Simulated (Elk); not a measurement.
Planning a run of Elk 11.2.3 (patched build) on MgSe (Fm-3m). The input:

```
tasks
  185
  186
  187

xctype
  20

rgkmax
  8.5

gmaxvr
  18.0

lmaxapw
  10

lmaxo
  8

nxlo
  2

lorbcnd
  .true.

autolinengy
  .true.

tshift
  .false.

ngridk
  6 6 6

vkloff
  0.05 0.15 0.25

nempty
  10

swidth
  0.00551

scissor
  0.04963

gmaxrf
  2.5

wplot
  259 100 0
  0.0 0.4760

optcomp
  1 1
  2 2
  3 3

nvbse
  2

ncbse
  2

sppath
  './'

avec
  -0.0000000000 5.1504485527 5.1504485527
  5.1504485527 -0.0000000000 5.1504485527
  5.1504485527 5.1504485527 -0.0000000000

atoms
  2
  'Mg.in'
  1
  0.0000000000 0.0000000000 0.0000000000
  'Se.in'
  1
  0.5000000000 0.5000000000 0.5000000000
```

The database entry behind the starting cell differs from later determinations by our own check (0.1 to 0.3 % short, probably kX units), so it need not match the best structure at ambient conditions.

```sh
OMP_NUM_THREADS=4 elk > log
```

Q: Estimate wall time and host memory on 4 threads of Arm Neoverse V2, shared host.

It took 4.3 min; on shared hardware allow 2.2 min to 8.6 min. Peak host memory was 0.18 GiB.

The kernel grows as the square of the matrix size, and full diagonalisation as its cube.

[Paths, hosts, dates, memory and timing lines, banners, echoed tables and standing remarks are left out of the program output.]

[Logs are printed without paths, hosts, clocks, repeated set-up lines and the standing remarks that a program may print on its own settings, such as how far it seeks lower states.]

[Runs of the session that timed out or met a known fault of the program may be left out.]

[Hosts, paths, dates, database ids (printed as entryN), source tags and the programs' standing remarks are cut or masked in the printed files.]
